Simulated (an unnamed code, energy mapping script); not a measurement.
# VCl2O monolayer: energy mapping under LDA+U (2.56 eV)

How strongly do the moments of VCl2O monolayer couple under LDA+U (2.56 eV)? The plan is to run several orders and fit a Heisenberg model.

Main program and level: unnamed code; LDA with U = 2.56 eV on V d, ortho-atomic projectors, low accuracy preset, anderson mixing with step 0.5; plane waves, U on orthogonalised atomic orbitals unless named otherwise, collinear spin, no spin–orbit coupling.

### Step 1. Set-up

The cell holds 4 atoms: 1 V, 2 Cl and 1 O. Cell: a = 3.642 Å, b = 3.518 Å, c = 18.329 Å, α = 90.0°, β = 90.0°, γ = 90.0°. It derives from VCl2O. one layer cut from the bulk crystal, unrelaxed, 15 A of vacuum. Vacuum lies along c.

The cell comes from a database of computed structures, and need not be the one that the compound takes in experiment.

A Hubbard U penalises fractional filling of the shell. It raises the cost of virtual hops to the neighbours, so couplings that rest on such hops usually weaken. Settings are also changed on purpose: low accuracy preset, anderson mixing with step 0.5.

### Step 2. One set of occupation matrices for all orders

A corrected shell can settle in several orbital fillings. One parallel run, with an occupation width a fifth wider than the orders use, therefore is to supply the occupation matrices. All orders start from them.

The input, input.yaml:

```yaml
crystal:
  lattice:
    - [3.64216, 0.0, 0.0]
    - [0.0, 3.517888, 0.0]
    - [0.0, 0.0, 18.329395]
  atoms:
    - { symbol: V, position: [0.5, 0.0, 0.5], spin: 2.0 }
    - { symbol: Cl, position: [0.5, 0.5, 0.409179] }
    - { symbol: Cl, position: [0.5, 0.5, 0.590821] }
    - { symbol: O, position: [0.0, 0.0, 0.5] }
magnetization:
  spin_polarized: true
kpoints:
  mp_grid: { grid: [7, 7, 1] }
hamiltonian:
  xc: lda
  hubbard:
    sites: [{ species: V, l: d, u_eff: 2.56 }]
    projectors: ortho-atomic
scf:
  occupations: { method: fermi_dirac, width: 0.06 }
  mixing: { algorithm: anderson, beta: 0.5 }
output:
  eigenvalues: true
accuracy: low
```

Started as:

```
$ dft run input.yaml --threads 4 --pin off --max-ram 8192MiB --backend cpu --events-out ev --progress --plain --runs-dir out
```

Numbers of over 12 decimals in the logs are rounded to 6 here.

The log of the run:

```text
Engine: dft, aarch64-unknown-linux-gnu
Pseudopotentials: kind: paw
Pseudopotential: V, paw, valence charge 13, recommended cutoff 420 eV (normal), V.paw
Pseudopotential: Cl, paw, valence charge 7, recommended cutoff 420 eV (normal), Cl.paw
Pseudopotential: O, paw, valence charge 6, recommended cutoff 420 eV (normal), O.paw
Functional definition: SPW92
  exchange = slater_x
  correlation = pw_c
Crystal: 4 atoms, lattice volume = 234.849 Å³
Basis set: ecut = 420 eV, 4567 PW (Γ)
Bands: 22, of which v1, the nominal top of the filled ones, is band 17 counted from 1 (16 counted from 0)
Symmetry: 8 space group operations
Space group: Pmmm (ITA 47), of the structure as read, at distance tolerance 6.2e-5 Å
Magnetic group: BNS 47.249 (UNI 347), of the structure as read, at distance tolerance 6.2e-5 Å
k-points: 16 of 49
Non-local potential: V, projectors of the file, l = 0: 3, l = 1: 2, l = 2: 3, l = 3: 1
Non-local potential: Cl, projectors of the file, l = 0: 2, l = 1: 2, l = 2: 2
Non-local potential: O, projectors of the file, l = 0: 2, l = 1: 2, l = 2: 1
PAW form: soft (Blöchl's): semilocal exchange-correlation on the pseudo side does not see the compensation charge
PAW frozen core: V, regenerated for the run's functional, and the local potential with it (the file was generated under x = pbe(κ = 0.804, μ = 0.219515), c = pbe(β = 0.066725))
PAW frozen core: Cl, regenerated for the run's functional, and the local potential with it (the file was generated under x = pbe(κ = 0.804, μ = 0.219515), c = pbe(β = 0.066725))
PAW frozen core: O, regenerated for the run's functional, and the local potential with it (the file was generated under x = pbe(κ = 0.804, μ = 0.219515), c = pbe(β = 0.066725))
PAW one-centre angular grid: V, 590 points (default); XC on 64 Gauss nodes
PAW one-centre angular grid: Cl, 110 points (default); XC on 64 Gauss nodes
PAW one-centre angular grid: O, 110 points (default); XC on 64 Gauss nodes
Initial density: superposition of atomic densities (neutral atoms: chi_scale 0, normalization atom)
Starting moments: Σ|m| = 2 μB on 1 of 4 sites
Initial wavefunctions: pseudopotential atomic-orbital guess
Functional: x = slater, c = lda
SCF iter   1: F=—  HF=-5507.385842 eV  |F-HF|=—  |Δ(HF+E_count)|=         —  Δρ=4.85e-2 (↑4.85e-2 ↓3.19e-2)  dr2=1.38e1  dr2_m=8.04e-1  M=1.000 μB ∫|m|=1.417 μB  β_m=0.50  ethr=3.10e-3  ⟨swp⟩=7.8  Hψ=3820  notcnv=0
preconditioner: auto → none  [metal: Δε(μ)=0.026 eV  Ē_g=9.621 eV  σ=0.060 eV  W_gap=0.11  n_scr=30 (ndim 8)  ℏωp=11.6 eV  f_vac=0.650  D(μ)=2.46/eV (n_scr^D=8)  sad-step TF]
[...]
iter 17 met the thresholds in force, and the SCF goes on: an eigenvalue changes by 4.59 meV, over its tolerance of 1.00 meV (output.eigenvalues, Limitations)
SCF iter  17: F=-5505.129797 eV  HF=-5505.129797 eV  |F-HF|=1.05e-9  |Δ(HF+E_count)|=   1.13e-8  Δρ=9.97e-7 (↑9.97e-7 ↓7.21e-7)  dr2=1.34e-9  dr2_m=1.30e-9  M=1.000 μB ∫|m|=1.447 μB  β_m=2.00  ethr=8.05e-12  ⟨swp⟩=1.0  Hψ=2006  notcnv=0  κ⁻¹=2.8e-5(r=7)
SCF iter  18: F=-5505.129797 eV  HF=-5505.129797 eV  |F-HF|=1.60e-10  |Δ(HF+E_count)|=   2.98e-9  Δρ=1.62e-7 (↑1.58e-7 ↓1.62e-7)  dr2=3.19e-11  dr2_m=4.01e-11  M=1.000 μB ∫|m|=1.447 μB  ethr=4.07e-12  ⟨swp⟩=1.0  Hψ=1941  notcnv=0
SCF 1 converged in 18 iterations: F = -5505.129797 eV  dr2 = 3.19e-11
[...]
this state was not tested for a lower state beside it, because the mixer in use, unlike msr1, does not test its closes by its own steps (another_mixer; see scf.mixing.algorithm and scf.lower_state_search)
SCF converged after 18 iterations
an eigenvalue changed by more than its tolerance at an iteration that met the thresholds in force, so the SCF went on 1 time: the last check found none over its tolerance
Magnetization: 1.0000 μB (17.0000 up, 16.0000 down)
Absolute magnetization: 1.4468 μB (∫|ρ↑−ρ↓|, with the PAW one-centre terms)
Spin contamination: 0.0324 ħ² per cell (⟨S²⟩ above its minimum at these occupations)
Per-site moments (μB) at R_I (Å): [(0.850267, 0.7511955), (-0.030668, 0.998990), (-0.030668, 0.998990), (-0.122833, 0.7511955)]
Free energy (F): -5505.129797 eV
Harris-Foulkes:  -5505.129797 eV  (|F-HF|=1.60e-10)
Internal energy: -5505.129693 eV  (E = F + TS)
E sigma→0 (E₀):  -5505.129745 eV
Entropy (-TS):   -0.000104 eV (-0.026 meV/atom)
Fermi energy:    -3.612212 eV
--- Per-component energies (eV) ---
  E_band       = -617.288704
  E_kinetic    = 824.335059
  E_local      = -16552.003168  (includes V_loc(G=0)·N_el)
  E_nonlocal   = 65.416715
  E_hartree    = 7883.536911
  E_xc         = -410.119269
  E_vxc        = -496.365342  (∫ρ·V_xc dr)
  E_hubbard    = 2.143123  (on-site DFT+U / exact-exchange correction)
  E_vhub       = 0.018862  (the Hubbard potential's part of the band-sum identity)
  E_paw        = -2455.516765  (= ΣΔE_a)
  E_vpaw       = -225.767407  (= ΣTr[D̂ρ^β])
  E_aug_tail   = 0.002893  (compensation charges beyond the density's cutoff)
  E_ewald      = 5136.250753
  E_core_change = 0.824055  (= ΣΔE_core)
  E_smearing   = -0.000104  (= −TS)
  E_closure    = 0.000000  (closes the sum)
  Σ components = -5505.129797   (vs F -5505.129797, Δ=0.00e0)
--- Band table (eV; the first three rows and the last of 32) ---
  k-point 0 ↑: bands = [... 13 lower, -4.8869, -4.8650, -4.3671, -4.2625, -3.1780, -2.4985, -1.1627, -1.0360, ... 1 higher]
  k-point 1 ↑: bands = [... 13 lower, -5.0048, -4.6729, -4.4617, -4.1359, -3.0233, -2.6058, -1.2736, -1.0953, ... 1 higher]
  k-point 2 ↑: bands = [... 13 lower, -4.8511, -4.7170, -4.5448, -4.0842, -2.8991, -2.7558, -1.3312, -1.1047, ... 1 higher]
  k-point 15 ↓: bands = [... 13 lower, -5.7981, -5.4623, -4.6196, -0.6006, -0.3155, -0.2539, -0.2477, 1.3816, ... 1 higher]
Occupation matrices written to <dir>
```

It took 5.9 s on 4 threads of Arm Neoverse V1, shared host; peak memory 0.58 GiB.

Reading the cycles: dr2 is the Hartree energy of the density residual (eV), the measure of convergence; HF is the Harris–Foulkes estimate of the energy, which meets the free energy F at convergence.

Residual by cycle:

cycle, log10 residual and a bar from the least value:
```
        1        1.1 ##############################
        3        0.4 ############################
        4       -0.2 ###########################
        6       -1.5 #######################
        7       -2.6 ####################
        9       -2.6 ####################
       10       -4.1 ################
       12       -5.3 #############
       13       -5.8 ############
       15       -8.0 ######
       16       -8.6 #####
       18      -10.5
```

The run finished with changed settings (acc = "low" and mix = ["anderson", 0.5]); it serves as a test.

### Step 3. Order 1: parallel, cell A of 8 atoms

Each cell gets its own parallel run on the same mesh, so that most of the mesh error cancels in the differences.

The input, input.yaml:

```yaml
crystal:
  lattice:
    - [3.64216, 3.517888, 0.0]
    - [0.0, 7.035776, 0.0]
    - [0.0, 0.0, 18.329395]
  atoms:
    - { symbol: V, position: [0.5, 0.75, 0.5], spin: 2.0 }
    - { symbol: V, position: [0.5, 0.25, 0.5], spin: 2.0 }
    - { symbol: Cl, position: [0.5, 0.0, 0.409179] }
    - { symbol: Cl, position: [0.5, 0.5, 0.409179] }
    - { symbol: Cl, position: [0.5, 0.0, 0.590821] }
    - { symbol: Cl, position: [0.5, 0.5, 0.590821] }
    - { symbol: O, position: [0.0, 0.0, 0.5] }
    - { symbol: O, position: [0.0, 0.5, 0.5] }
magnetization:
  spin_polarized: true
kpoints:
  mp_grid: { grid: [7, 7, 1] }
hamiltonian:
  xc: lda
  hubbard:
    sites:
      - { species: V, l: d, u_eff: 2.56 }
      - { site: 0, l: d, u_eff: 2.56, starting_ns: [{ spin: up, occupation_matrix: v1_major }, { spin: down, occupation_matrix: v1_minor }] }
      - { site: 1, l: d, u_eff: 2.56, starting_ns: [{ spin: up, occupation_matrix: v1_major }, { spin: down, occupation_matrix: v1_minor }] }
    projectors: ortho-atomic
    occupation_matrices:
      v1_major:
        matrix:
          - [0.841, 0.0, 0.0, 0.265, 0.0]
          - [0.0, 0.289, 0.0, 0.0, 0.0]
          - [0.0, 0.0, 0.327, 0.0, 0.0]
          - [0.265, 0.0, 0.0, 0.522, 0.0]
          - [0.0, 0.0, 0.0, 0.0, 0.295]
      v1_minor:
        matrix:
          - [0.122, 0.0, 0.0, -0.107, 0.0]
          - [0.0, 0.203, 0.0, 0.0, 0.0]
          - [0.0, 0.0, 0.265, 0.0, 0.0]
          - [-0.107, 0.0, 0.0, 0.261, 0.0]
          - [0.0, 0.0, 0.0, 0.0, 0.207]
scf:
  occupations: { method: fermi_dirac, width: 0.05 }
  mixing: { algorithm: anderson, beta: 0.5 }
output:
  eigenvalues: true
accuracy: low
```

The log of the run:

```text
[...]
Crystal: 8 atoms, lattice volume = 469.698 Å³
Basis set: ecut = 420 eV, 9179 PW (Γ)
Bands: 43, of which v1, the nominal top of the filled ones, is band 33 counted from 1 (32 counted from 0)
Symmetry: 16 space group operations
[...]
k-points: 16 of 49
[...]
Starting moments: Σ|m| = 4 μB on 2 of 8 sites
[...]
SCF iter   1: F=—  HF=-11015.654820 eV  |F-HF|=—  |Δ(HF+E_count)|=         —  Δρ=5.26e-2 (↑5.26e-2 ↓3.12e-2)  dr2=2.71e1  dr2_m=2.12e0  M=2.000 μB ∫|m|=2.539 μB  β_m=0.50  ethr=3.10e-3  ⟨swp⟩=8.4  Hψ=5989  notcnv=0
[...]
spin=Collinear: Resta preconditioning applied to the charge; magnetization (m = ρ↑ − ρ↓) channel mixes plain (no charge-response kernel on spin).
SCF iter   2: F=—  HF=-11019.105338 eV  |F-HF|=—  |Δ(HF+E_count)|=    3.45e0  Δρ=8.35e-2 (↑8.35e-2 ↓7.12e-2)  dr2=1.26e2  dr2_m=2.82e-1  M=2.435 μB ∫|m|=4.030 μB  β_m=1.00  ethr=3.10e-3  ⟨swp⟩=3.9  Hψ=4166  notcnv=0  defer=57  κ⁻¹=1.0e0(r=1)
[...]
SCF iter  18: F=-11010.260503 eV  HF=-11010.260503 eV  |F-HF|=1.51e-10  |Δ(HF+E_count)|=   3.54e-9  Δρ=2.20e-7 (↑1.36e-7 ↓2.20e-7)  dr2=8.74e-11  dr2_m=1.04e-10  M=2.000 μB ∫|m|=2.897 μB  ethr=1.11e-12  ⟨swp⟩=1.0  Hψ=3887  notcnv=0
SCF 1 converged in 18 iterations: F = -11010.260503 eV  dr2 = 8.74e-11
[...]
SCF converged after 18 iterations
[...]
Magnetization: 2.0000 μB (34.0000 up, 32.0000 down)
Absolute magnetization: 2.8966 μB (∫|ρ↑−ρ↓|, with the PAW one-centre terms)
[...]
Per-site moments (μB) at R_I (Å): [(0.850721, 0.7511955), (0.850721, 0.7511955), (-0.030610, 0.998990), (-0.030610, 0.998990), (-0.030610, 0.998990), (-0.030610, 0.998990), (-0.123516, 0.7511955), (-0.123516, 0.7511955)]
Free energy (F): -11010.260503 eV
[...]
Internal energy: -11010.260469 eV  (E = F + TS)
E sigma→0 (E₀):  -11010.260486 eV
Entropy (-TS):   -0.000034 eV (-0.004 meV/atom)
Fermi energy:    -3.604728 eV
[...]
--- Specified on-site occupations, and those of the state reported ---
  electrons in the specified blocks: 6.6640 specified, 6.6681 found
  site 0 (l=d) ↑: largest change of an orbital's occupation 0.0007; electrons 2.2740 specified, 2.2748 found; spectral distance 0.0010
[...]
site 0 (l=d) ↓: largest change of an orbital's occupation 0.0005; electrons 1.0580 specified, 1.0592 found; spectral distance 0.0006
[...]
--- Band table (eV; the first three rows and the last of 32) ---
  k-point 0 ↑: bands = [... 29 lower, -4.8648, -4.5746, -4.5009, -4.3676, -4.2627, -3.1784, -2.4987, -1.1627, ... 6 higher]
  k-point 1 ↑: bands = [... 29 lower, -4.5903, -4.5569, -4.5226, -4.4366, -4.2800, -2.9517, -2.4951, -1.1112, ... 6 higher]
  k-point 2 ↑: bands = [... 29 lower, -4.7195, -4.6424, -4.2989, -4.2700, -4.2000, -2.5319, -2.3878, -1.2872, ... 6 higher]
  k-point 15 ↓: bands = [... 29 lower, -4.7961, -4.6986, -4.3874, -2.2956, -1.8212, -1.2846, -0.8728, -0.4025, ... 6 higher]
Occupation matrices written to <dir>
```

Elapsed: 25 s, on 4 threads; peak memory 1.2 GiB; 89 s of CPU time.

The run ends ferromagnetic.

### Step 4. Order 2: compensated +−, cell A of 8 atoms

This order reverses 2 of the 2 neighbours at 3.52 Å, 2 of the 2 neighbours at 3.64 Å and 0 of the 4 neighbours at 5.06 Å, counted for an average magnetic atom.

input.yaml, as its differences from that of step 3:

```diff
@@ -7,3 +7,3 @@
     - { symbol: V, position: [0.5, 0.75, 0.5], spin: 2.0 }
-    - { symbol: V, position: [0.5, 0.25, 0.5], spin: 2.0 }
+    - { symbol: V, position: [0.5, 0.25, 0.5], spin: -2.0 }
     - { symbol: Cl, position: [0.5, 0.0, 0.409179] }
@@ -24,3 +24,3 @@
       - { site: 0, l: d, u_eff: 2.56, starting_ns: [{ spin: up, occupation_matrix: v1_major }, { spin: down, occupation_matrix: v1_minor }] }
-      - { site: 1, l: d, u_eff: 2.56, starting_ns: [{ spin: up, occupation_matrix: v1_major }, { spin: down, occupation_matrix: v1_minor }] }
+      - { site: 1, l: d, u_eff: 2.56, starting_ns: [{ spin: up, occupation_matrix: v1_minor }, { spin: down, occupation_matrix: v1_major }] }
     projectors: ortho-atomic
```

The log of the run:

```text
[...]
Crystal: 8 atoms, lattice volume = 469.698 Å³
Basis set: ecut = 420 eV, 9179 PW (Γ)
Bands: 43, of which v1, the nominal top of the filled ones, is band 33 counted from 1 (32 counted from 0)
Symmetry: 8 space group operations
[...]
k-points: 16 of 49
[...]
Starting moments: Σ|m| = 4 μB on 2 of 8 sites
Starting magnetic order: antiferromagnet; a translation exchanges its spin sublattices: spin-degenerate at every k-point
[...]
SCF iter   1: F=—  HF=-11015.675325 eV  |F-HF|=—  |Δ(HF+E_count)|=         —  Δρ=4.34e-2 (↑4.34e-2 ↓4.34e-2)  dr2=2.73e1  dr2_m=2.15e0  M=0.000 μB ∫|m|=2.396 μB  β_m=0.50  ethr=3.10e-3  ⟨swp⟩=8.4  Hψ=3028  notcnv=0  defer=1
[...]
SCF iter  18: F=-11010.254338 eV  HF=-11010.254338 eV  |F-HF|=3.27e-10  |Δ(HF+E_count)|=   5.17e-9  Δρ=1.41e-7 (↑1.41e-7 ↓1.41e-7)  dr2=3.32e-10  dr2_m=1.88e-11  M=0.000 μB ∫|m|=2.490 μB  ethr=1.76e-12  ⟨swp⟩=1.0  Hψ=1952  notcnv=0
SCF 1 converged in 18 iterations: F = -11010.254338 eV  dr2 = 3.32e-10
[...]
SCF converged after 18 iterations
[...]
Magnetization: 0.0000 μB (33.0000 up, 33.0000 down)
Absolute magnetization: 2.4871 μB (∫|ρ↑−ρ↓|, with the PAW one-centre terms)
[...]
Per-site moments (μB) at R_I (Å): [(0.807071, 0.7511955), (-0.807071, 0.7511955), (-1.1434858761149349e-17, 0.998990), (4.882751202949466e-18, 0.998990), (-6.84119824873655e-17, 0.998990), (5.716923807784282e-17, 0.998990), (-3.672229319110739e-17, 0.7511955), (3.672229319110744e-17, 0.7511955)]
Free energy (F): -11010.254338 eV
[...]
Internal energy: -11010.254338 eV  (E = F + TS)
E sigma→0 (E₀):  -11010.254338 eV
Entropy (-TS):   -0.000001 eV (-0.000 meV/atom)
Fermi energy:    -3.450921 eV
[...]
--- Specified on-site occupations, and those of the state reported ---
  electrons in the specified blocks: 6.6640 specified, 6.6663 found
[...]
--- Band table (eV; the first three rows and the last of 32) ---
  k-point 0 ↑: bands = [... 29 lower, -4.6770, -4.6010, -4.4388, -4.2978, -2.7834, -2.1972, -1.3277, -1.0012, ... 6 higher]
  k-point 1 ↑: bands = [... 29 lower, -4.6051, -4.5908, -4.5112, -4.3331, -2.6107, -2.1905, -1.1982, -1.0681, ... 6 higher]
  k-point 2 ↑: bands = [... 29 lower, -4.6986, -4.6128, -4.3226, -4.2448, -2.2670, -2.1025, -1.2085, -1.0014, ... 6 higher]
  k-point 15 ↓: bands = [... 29 lower, -4.7234, -4.6936, -4.4707, -4.3811, -2.8473, -2.3043, -1.2658, -1.0643, ... 6 higher]
Occupation matrices written to <dir>
```

Run time: 15 s. Hardware: 4 threads; peak memory 1.2 GiB.

The run ends antiferromagnetic, 3.07 meV a magnetic atom above the parallel order of its cell.

### Step 5. Run 3 (parallel; cell B, 8 atoms)

The parallel order again, as the reference for this cell.

This run holds the same structure in another cell (a 5.064 → 7.284 Å, b 7.036 → 3.518 Å, γ 46.0 → 90.0°).

The input, input.yaml:

```yaml
crystal:
  lattice:
    - [7.28432, 0.0, 0.0]
    - [0.0, 3.517888, 0.0]
    - [0.0, 0.0, 18.329395]
  atoms:
    - { symbol: V, position: [0.25, 0.0, 0.5], spin: 2.0 }
    - { symbol: V, position: [0.75, 0.0, 0.5], spin: 2.0 }
    - { symbol: Cl, position: [0.25, 0.5, 0.409179] }
    - { symbol: Cl, position: [0.75, 0.5, 0.409179] }
    - { symbol: Cl, position: [0.25, 0.5, 0.590821] }
    - { symbol: Cl, position: [0.75, 0.5, 0.590821] }
    - { symbol: O, position: [0.0, 0.0, 0.5] }
    - { symbol: O, position: [0.5, 0.0, 0.5] }
magnetization:
  spin_polarized: true
kpoints:
  mp_grid: { grid: [4, 7, 1] }
hamiltonian:
  xc: lda
  hubbard:
    sites:
      - { species: V, l: d, u_eff: 2.56 }
      - { site: 0, l: d, u_eff: 2.56, starting_ns: [{ spin: up, occupation_matrix: v1_major }, { spin: down, occupation_matrix: v1_minor }] }
      - { site: 1, l: d, u_eff: 2.56, starting_ns: [{ spin: up, occupation_matrix: v1_major }, { spin: down, occupation_matrix: v1_minor }] }
    projectors: ortho-atomic
    occupation_matrices:
      v1_major:
        matrix:
          - [0.841, 0.0, 0.0, 0.265, 0.0]
          - [0.0, 0.289, 0.0, 0.0, 0.0]
          - [0.0, 0.0, 0.327, 0.0, 0.0]
          - [0.265, 0.0, 0.0, 0.522, 0.0]
          - [0.0, 0.0, 0.0, 0.0, 0.295]
      v1_minor:
        matrix:
          - [0.122, 0.0, 0.0, -0.107, 0.0]
          - [0.0, 0.203, 0.0, 0.0, 0.0]
          - [0.0, 0.0, 0.265, 0.0, 0.0]
          - [-0.107, 0.0, 0.0, 0.261, 0.0]
          - [0.0, 0.0, 0.0, 0.0, 0.207]
scf:
  occupations: { method: fermi_dirac, width: 0.05 }
  mixing: { algorithm: anderson, beta: 0.5 }
output:
  eigenvalues: true
accuracy: low
```

The log of the run:

```text
[...]
Crystal: 8 atoms, lattice volume = 469.698 Å³
Basis set: ecut = 420 eV, 9139 PW (Γ)
Bands: 43, of which v1, the nominal top of the filled ones, is band 33 counted from 1 (32 counted from 0)
Symmetry: 16 space group operations
[...]
k-points: 12 of 28
[...]
Starting moments: Σ|m| = 4 μB on 2 of 8 sites
[...]
k-point 1 ↑: bands = [... 29 lower, -4.7648, -4.6731, -4.4618, -4.3480, -4.1360, -3.0234, -2.6058, -1.2735, ... 6 higher]
  k-point 2 ↑: bands = [... 29 lower, -4.8512, -4.7170, -4.5451, -4.2435, -4.0843, -2.8992, -2.7559, -1.3310, ... 6 higher]
  k-point 11 ↓: bands = [... 29 lower, -4.9482, -4.3351, -4.3351, -1.1224, -1.1224, -1.1089, -1.1089, -0.6393, ... 6 higher]
Occupation matrices written to <dir>
[key lines of the parts left out:]
SCF converged after 18 iterations
Magnetization: 2.0000 μB (34.0000 up, 32.0000 down)
Free energy (F): -11010.260099 eV
Fermi energy:    -3.617269 eV
```

Wall time 20 s (4 threads); peak memory 1.1 GiB.

The run ends ferromagnetic. For each magnetic atom its energy differs from the parallel run of the first cell by 0.20 meV, an error that one common reference would have brought in.

[end of part 1 of 2]

[Logs and program files are shortened in this print: banners, set-up blocks, solver, clock and traceback lines can be left out without a mark of their own.]

[Logs are printed without paths, hosts, clocks, repeated set-up lines and the standing remarks that a program may print on its own settings, such as how far it seeks lower states.]

[Hosts, paths, dates, database ids (printed as entryN), source tags and the programs' standing remarks are cut or masked in the printed files.]

[Where a cell is said to come from a database of computed structures, the database is the Materials Project.]
